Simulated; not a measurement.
# The vacancy V_O (site 1) in La2O3 (P-3m1) at charge +2, part 2 of 2

Aim: the structure, spin and electronic states of V_O (site 1) in La2O3 (P-3m1) with charge +2. The model is a cell of 30 host atoms with 1 O taken out.

Plane-wave PAW DFT, PBEsol; relaxation and single points of a defect supercell at fixed charge in a uniform background.

So far: The structure; Geometry, PBEsol.

**3. Single point on the relaxed structure**

Level of this step: plane-wave PAW DFT, PBEsol; single point of a charged defect supercell on the structure relaxed with PBEsol; PAW set soft_1.

The relaxed structure is kept and the sampling changed to a 2×2×2 shifted mesh. This run also reports how far each state near the gap is spread.

The sampling is now a 2×2×2 shifted mesh.

Input file qp2.point/input.yaml:

```yaml
crystal:
  checkpoint: "../qp2.relax.run"
  host: checkpoint
total_charge: 2
basis:
  ecutwfc: 420
  xc_grid: 2
hamiltonian:
  xc: pbesol
  pseudopotentials: { kind: paw, paw: { folder: soft_1 }, xc_functional: pbe }
kpoints:
  mp_grid: { grid: [2, 2, 2], shift: [0.5, 0.5, 0.5] }
scf:
  occupations: { method: fermi_dirac, width: 0.01 }
  max_iter: 80
output:
  forces: true
  eigenvalues: true
  charged_corrections:
    epsilon: [4.91, 4.91, 4.84]
    static_epsilon: [26.3, 26.3, 27.07]
    defect_position: [0.5, 0.5, 0.5]
  eigenstates: { localisation: true }
  populations: true
  band_densities: [{ bands: [v1, v1] }, { bands: [c1, c1] }]
  write_density: true
  write_potential: true
  volumetric_format: npy
  elf: true
checkpoint:
  read: "../qp2.relax.run"
  write: "../qp2.point.run"
  compress: false
  write_wavefunctions: false
  write_every: 100000
```

Run with:

```
> dft run input.yaml --threads 4 --pin off --max-ram 7536MiB --backend cpu --events-out ev --progress --plain --runs-dir out
```

Numbers of over 12 decimals in the logs are rounded to 6 here.

The program printed:

```text
[...]
crystal.checkpoint: the structure is that of <dir>, a `relax` run, at its step 5: its result, under pbesol at a charge of 2 e; 29 atoms read, 0 with a starting moment; crystal.structure_sha256 for this input is
La: projections on atomic orbitals take those of the free atom [Kr 4d10] 4f0 5s2 5p6 5d1 6s2, of charge +0.00 (hamiltonian.pseudopotentials.projection_atoms); the dataset's partial waves leave at most 1.9e-5 of an orbital's norm unspanned inside its sphere
[...]
Crystal: 29 atoms, lattice volume = 478.963 Å³
Basis set: ecut = 420 eV, 9291 PW (Γ), exchange–correlation on 100×100×160 points (8 copies of the dense FFT grid, shifted against one another)
Bands: 145, of which v1, the nominal top of the filled ones, is band 116 counted from 1 (115 counted from 0)
Symmetry: 1 space group operations
[...]
k-points: 4 of 8 (time reversal used)
[...]
Stability of the state it starts from, as read at its close in the unpolarized treatment: not read negative (Ritz values of 1 − χ₀K, real part plus size of imaginary part, from 1.1 to 1.4, by its mixing steps under no symmetry)
[...]
iter 1 solved again at ethr=4.31e-6 eV; its pass at ethr=3.10e-3 eV (dr2=1.00e-2 eV) is discarded
[...]
SCF iter   9: F=-83551.271706 eV  HF=-83551.271706 eV  |F-HF|=4.73e-9  |Δ(HF+E_count)|=   1.58e-8  Δρ=1.83e-6  dr2=1.98e-8  ethr=4.31e-11  ⟨swp⟩=14.8  Hψ=4292  notcnv=0
SCF 1 converged in 9 iterations: F = -83551.271706 eV  dr2 = 1.98e-8
[...]
SCF converged after 9 iterations
Free energy (F): -83551.271706 eV
[...]
Internal energy: -83551.271706 eV  (E = F + TS)
E sigma→0 (E₀):  -83551.271706 eV
Fermi energy:    11.149115 eV
[...]
--- Forces (eV/Å), atoms counted from 1 ---
  atom   1  La     0.00775294    -0.02977775    -0.07816709
  atom   2  La     0.04242611    -0.01240461    -0.08336205
  [... 1 atom left out ...]
  atom   4  La     0.03726972     0.05532912     0.05824713
  [... 6 atoms left out ...]
  atom  11  La    -0.03878129     0.04672599    -0.01512175
  atom  12  La     0.08639133    -0.01675029     0.02983613
  atom  13  La    -0.09338873     0.01066536    -0.02978158
  atom  14  La     0.03881341    -0.04648781     0.01743292
  atom  15  O     -0.03968154     0.04468781    -0.06518453
  atom  16  O      0.12323935     0.14128237    -0.08331096
  atom  17  O     -0.12333375    -0.14053408     0.08182430
  atom  18  O      0.04568075    -0.04078601     0.06415896
  [... 1 atom left out ...]
  atom  20  La    -0.03611900    -0.05719351    -0.05818188
  [... 9 atoms left out ...]
  max |Σ_I F_I| component: 6.27e-8 eV/Å
[...]
F Makov-Payne    = n/a  (the rows are of the electrons' constant alone; dft place-levels tells what screens the charge)
[...]
--- Band table (eV) ---
[...]
[... further k-points left out ...]
--- Löwdin populations: 29 sites ---
  site symbol       q [e]
     0     La     10.1220
     1     La     10.0987
  [... 1 atom left out ...]
     3     La     10.1639
  [... 6 atoms left out ...]
    10     La     10.1570
    11     La     10.1498
    12     La     10.1500
    13     La     10.1569
    14      O      6.4306
    15      O      6.4479
    16      O      6.4480
    17      O      6.4308
  [... 1 atom left out ...]
    19     La     10.1637
  [... 9 atoms left out ...]
  spilling = 0.001976 (of n_electrons = 232.000000)
--- Band densities, each state counted as filled ---
  window                                       electrons  max residual (eV)  cut levels
  bands: [v1, v1]                               2.000000             2.5e-9           0
  bands: [c1, c1]                               2.000000             3.5e-4           0
```

Wall time 27 s (4 threads of Arm Neoverse V1, shared host); peak memory 1.7 GiB.

In the SCF lines HF is the Harris–Foulkes energy and dr2 the Hartree energy of the density residual, in eV; the loop may stop once dr2 is under the threshold and the program's other checks hold. Hψ counts applications of the Hamiltonian.

Under PBEsol at a 2×2×2 shifted mesh the largest force component on this structure is 0.14 eV/Å, so it isn't at rest in these settings.

States next to the filling edge at the first k-point, on the run's own zero (eigenstates.tsv). The participation number counts the atoms that a state is spread over, of 29; bands count from 0.

```csv
spin,band,energy (eV),occupation,participation,largest share on,share
both,110,9.446,2.00,5.5,O9,0.40
both,111,9.457,2.00,14.5,O9,0.17
both,112,9.470,2.00,12.2,O9,0.19
both,113,9.564,2.00,10.5,O9,0.22
both,114,9.603,2.00,18.9,O19,0.08
both,115,9.675,2.00,14.2,O9,0.18
both,116,12.622,0.00,13.1,La20,0.10
both,117,13.509,0.00,26.2,La14,0.05
both,118,13.705,0.00,25.0,La13,0.06
both,119,13.877,0.00,22.1,La12,0.08
both,120,13.944,0.00,22.0,La14,0.07
```

Under PBEsol at the first k-point of a 2×2×2 shifted mesh, the highest filled state is spread over 14 of 29 atoms, and the lowest empty one, 2.95 eV above it, is spread over 13 of 29 atoms.

Valence electrons by atom (Löwdin), nearest atoms first, with the excess over far atoms of the same element, which can also hold differences between inequivalent host sites (the log counts sites from 0):

```csv
atom,distance from the centre (Å),electrons,excess
La4,2.79,10.164,0.054
La20,2.79,10.164,0.053
O18,2.89,6.431,-0.008
O15,2.89,6.431,-0.009
La12,2.91,10.150,0.040
O17,2.92,6.448,0.009
La13,2.92,10.150,0.040
O16,2.92,6.448,0.009
```

Smooth density of the highest filled band in the ac plane at fractional y = 0.500, through the centre, with atoms of La and O within 0.45 Å of it.

Ten steps, logarithmic in the rise over the least value, from '0' (0.00 Å⁻³) to '9' (0.13 Å⁻³), each cell a mean:
```
11013310000002344300
22111101233201244301
22110001468631123201
01100002489842001100
10011102489731000111
21022211356531000122
21123221122221001112
10023211000001121000
00001100000001221000
01110000000000001100
01110000000000000000
00000000000000000000
00000000000000000011
00010000000000001111
00011110000000000110
00011220000001121000
11111111111011133211
22100001343211222112
22110002577521122101
01100012599731000000
10011013699631000111
20134211356421001122
10134321012110111111
00134432000001343100
```
Columns run along a (7.2 Å), rows up along c (11.7 Å). Atoms in or near the plane, at fractional coordinates: La at (0.21, 0.04), La at (0.78, 0.28), O at (0.49, 0.17), La at (0.18, 0.36), La at (0.82, 0.64), La at (0.22, 0.72), La at (0.79, 0.96), O at (0.51, 0.83).

Smooth density of the lowest empty band in the ac plane at fractional y = 0.500, through the centre, with atoms of La and O within 0.45 Å of it.

Values in Å⁻³, 13 rows by 16 columns, each cell a mean:
```
0.000 0.000 0.000 0.000 0.000 0.000 0.000 0.000 0.000 0.000 0.000 0.001 0.001 0.001 0.000 0.000
0.000 0.000 0.001 0.001 0.000 0.000 0.000 0.000 0.001 0.000 0.000 0.000 0.000 0.000 0.000 0.000
0.001 0.006 0.013 0.016 0.007 0.001 0.000 0.000 0.001 0.000 0.000 0.000 0.000 0.000 0.000 0.000
0.000 0.003 0.008 0.019 0.028 0.018 0.003 0.002 0.002 0.001 0.001 0.002 0.005 0.007 0.003 0.001
0.001 0.001 0.004 0.011 0.005 0.016 0.032 0.035 0.031 0.021 0.009 0.017 0.026 0.016 0.013 0.005
0.001 0.001 0.002 0.003 0.013 0.036 0.061 0.074 0.072 0.061 0.042 0.014 0.009 0.011 0.003 0.002
0.000 0.001 0.002 0.002 0.013 0.037 0.062 0.080 0.084 0.072 0.050 0.024 0.005 0.002 0.001 0.000
0.002 0.004 0.007 0.018 0.008 0.023 0.047 0.061 0.068 0.065 0.047 0.020 0.004 0.002 0.002 0.001
0.002 0.008 0.015 0.019 0.021 0.008 0.008 0.018 0.023 0.023 0.016 0.006 0.015 0.009 0.002 0.000
0.000 0.001 0.002 0.004 0.001 0.001 0.000 0.001 0.001 0.001 0.010 0.022 0.025 0.013 0.008 0.002
0.000 0.000 0.000 0.000 0.000 0.000 0.000 0.001 0.001 0.000 0.000 0.001 0.010 0.011 0.007 0.002
0.000 0.000 0.001 0.000 0.000 0.000 0.000 0.000 0.000 0.000 0.000 0.000 0.000 0.000 0.000 0.000
0.000 0.000 0.001 0.001 0.001 0.001 0.000 0.000 0.000 0.000 0.000 0.000 0.000 0.000 0.000 0.000
```
Columns run along a (7.2 Å), rows up along c (11.7 Å). Atoms in or near the plane, at fractional coordinates: La at (0.21, 0.04), La at (0.78, 0.28), O at (0.49, 0.17), La at (0.18, 0.36), La at (0.82, 0.64), La at (0.22, 0.72), La at (0.79, 0.96), O at (0.51, 0.83).

Valence density in the ac plane at fractional y = 0.500, through the centre, with atoms of La and O within 0.45 Å of it. It is the smooth field of the valence electrons, not physical close to the nuclei.

Ten steps, logarithmic in the rise over the least value, from '_' (0.0 e/Å³) to '@' (6.8 e/Å³), each cell a mean:
```
::::--==++**++==--....::==**######**==::
--------::------------::--++**####**++--
--------::..::--++####++----++****++==--
::--------::::--**@@@@%%++--::------::::
::--==++++++==--++##@@%%**--....::::----
----++**####**==--==++++==--::::::::----
----++**####****--::::::--====++==------
::::==++**##**++--......--++******++==::
--------==++++==::..__..--++**####**++--
--====--::::::....______::==****##**++--
--==++==::..______________::--++++++==--
::------::..________________..::----::::
::::------::..______________..::--====--
--==++****++==::__________....::--==++==
--==**####****==..____..::----------====
::--++**####**==::....::==++****++==--::
::::==++****++==::....::++**####**++--::
------------------------==**######**==--
------::....::==**##**++--==********==--
::::--::::..::==##@@@@##==----======--::
::::--======----**%%@@##++::..::::------
----++******++==--==++++--::::..::--====
----++**####**++--::::::--======--------
::::==**####**++--....::==++******==--::
```
Columns run along a (7.2 Å), rows up along c (11.7 Å). Atoms in or near the plane, at fractional coordinates: La at (0.21, 0.04), La at (0.78, 0.28), O at (0.49, 0.17), La at (0.18, 0.36), La at (0.82, 0.64), La at (0.22, 0.72), La at (0.79, 0.96), O at (0.51, 0.83).

From the caveats of place-levels on the PBEsol run of this state at a 2×2×2 shifted mesh, each cut to its opening words:

- charge +2: it parts from the run at its places by a charge that spreads by about 1.1 Å along one vector (1 Å or more is wide), by its potential at epsilon [4.91, 4.91, [...]
- charge +2: its alignment with the host at atomic sites is doubtful: the mean over the far sites moves by -0.0517 eV from their farther parts to their nearer, more than [...]
- charge +2: the far atoms show a dipole or second moment of the defect's charge, for which the correction takes or leaves out 0.536 eV: further moments aren't read, and [...]
- charge +2: its sublattices stand up to 0.0421 Å off the host's, which by the two runs' forces adds about -0.05 eV to its energy against the host's, and moves the band [...]

**4. Results**

| Property | Result |
| --- | --- |
| charge | +2 |
| total moment | none, the run has no spin polarisation |
| energy gained in the first finished relaxation of this state as set up | 2.13 eV, from the randomly displaced start |
| largest displacement from the ideal sites | 0.25 Å |
| atoms nearest to the centre | La 2.79, La 2.79, O 2.89, O 2.89, La 2.91, O 2.92, La 2.92, O 2.92, La 2.92, La 2.93, O 2.96, O 2.96 Å |
| highest filled state at the first k-point | spread over 14 of 29 atoms |
| lowest empty state at the first k-point | 2.95 eV above it, spread over 13 of 29 atoms |

In words: At charge +2 the cell relaxes by 2.13 eV from its start (a figure that depends in part on that start) in its first finished relaxation; after the last one (PBEsol) atoms stand up to 0.25 Å from the ideal sites; at the first k-point the highest filled state is spread over 14 of 29 atoms and the lowest empty one lies 2.95 eV above it. place-levels (PBEsol) holds charge +2 at 0 μB, and puts (+2/+1) at 1.91 eV above the valence top, with a gap of 3.78 eV. The energy fell by 2.131 eV from the randomly displaced start; against the sites as typed, La11 ends farthest off, by 0.25 Å, once the mean shift is taken out. Against a neutral run at the same places, place-levels reads the difference in charge as wide (1.13 Å where it is widest against the cell, wide from 1.02 Å); the carrier so read can be that of either run. Limits: the images are only 6.8 Å apart; PBEsol makes the gap too small and tends to spread out bound carriers; spin–orbit coupling, which can matter with heavy atoms, is left out; force components of up to 0.14 eV/Å remain in a run at the final settings.

[Logs are printed without paths, hosts, clocks, repeated set-up lines and the standing remarks that a program may print on its own settings, such as how far it seeks lower states.]

[Hosts, paths, dates, database ids (printed as entryN), source tags and the programs' standing remarks are cut or masked in the printed files.]

[A defect's name tells the site on which it was built; relaxed atoms can leave that site.]

[For some hosts the program warned that the k-mesh of the response run may be too coarse for force constants and the static dielectric constant; such warnings are not shown here.]
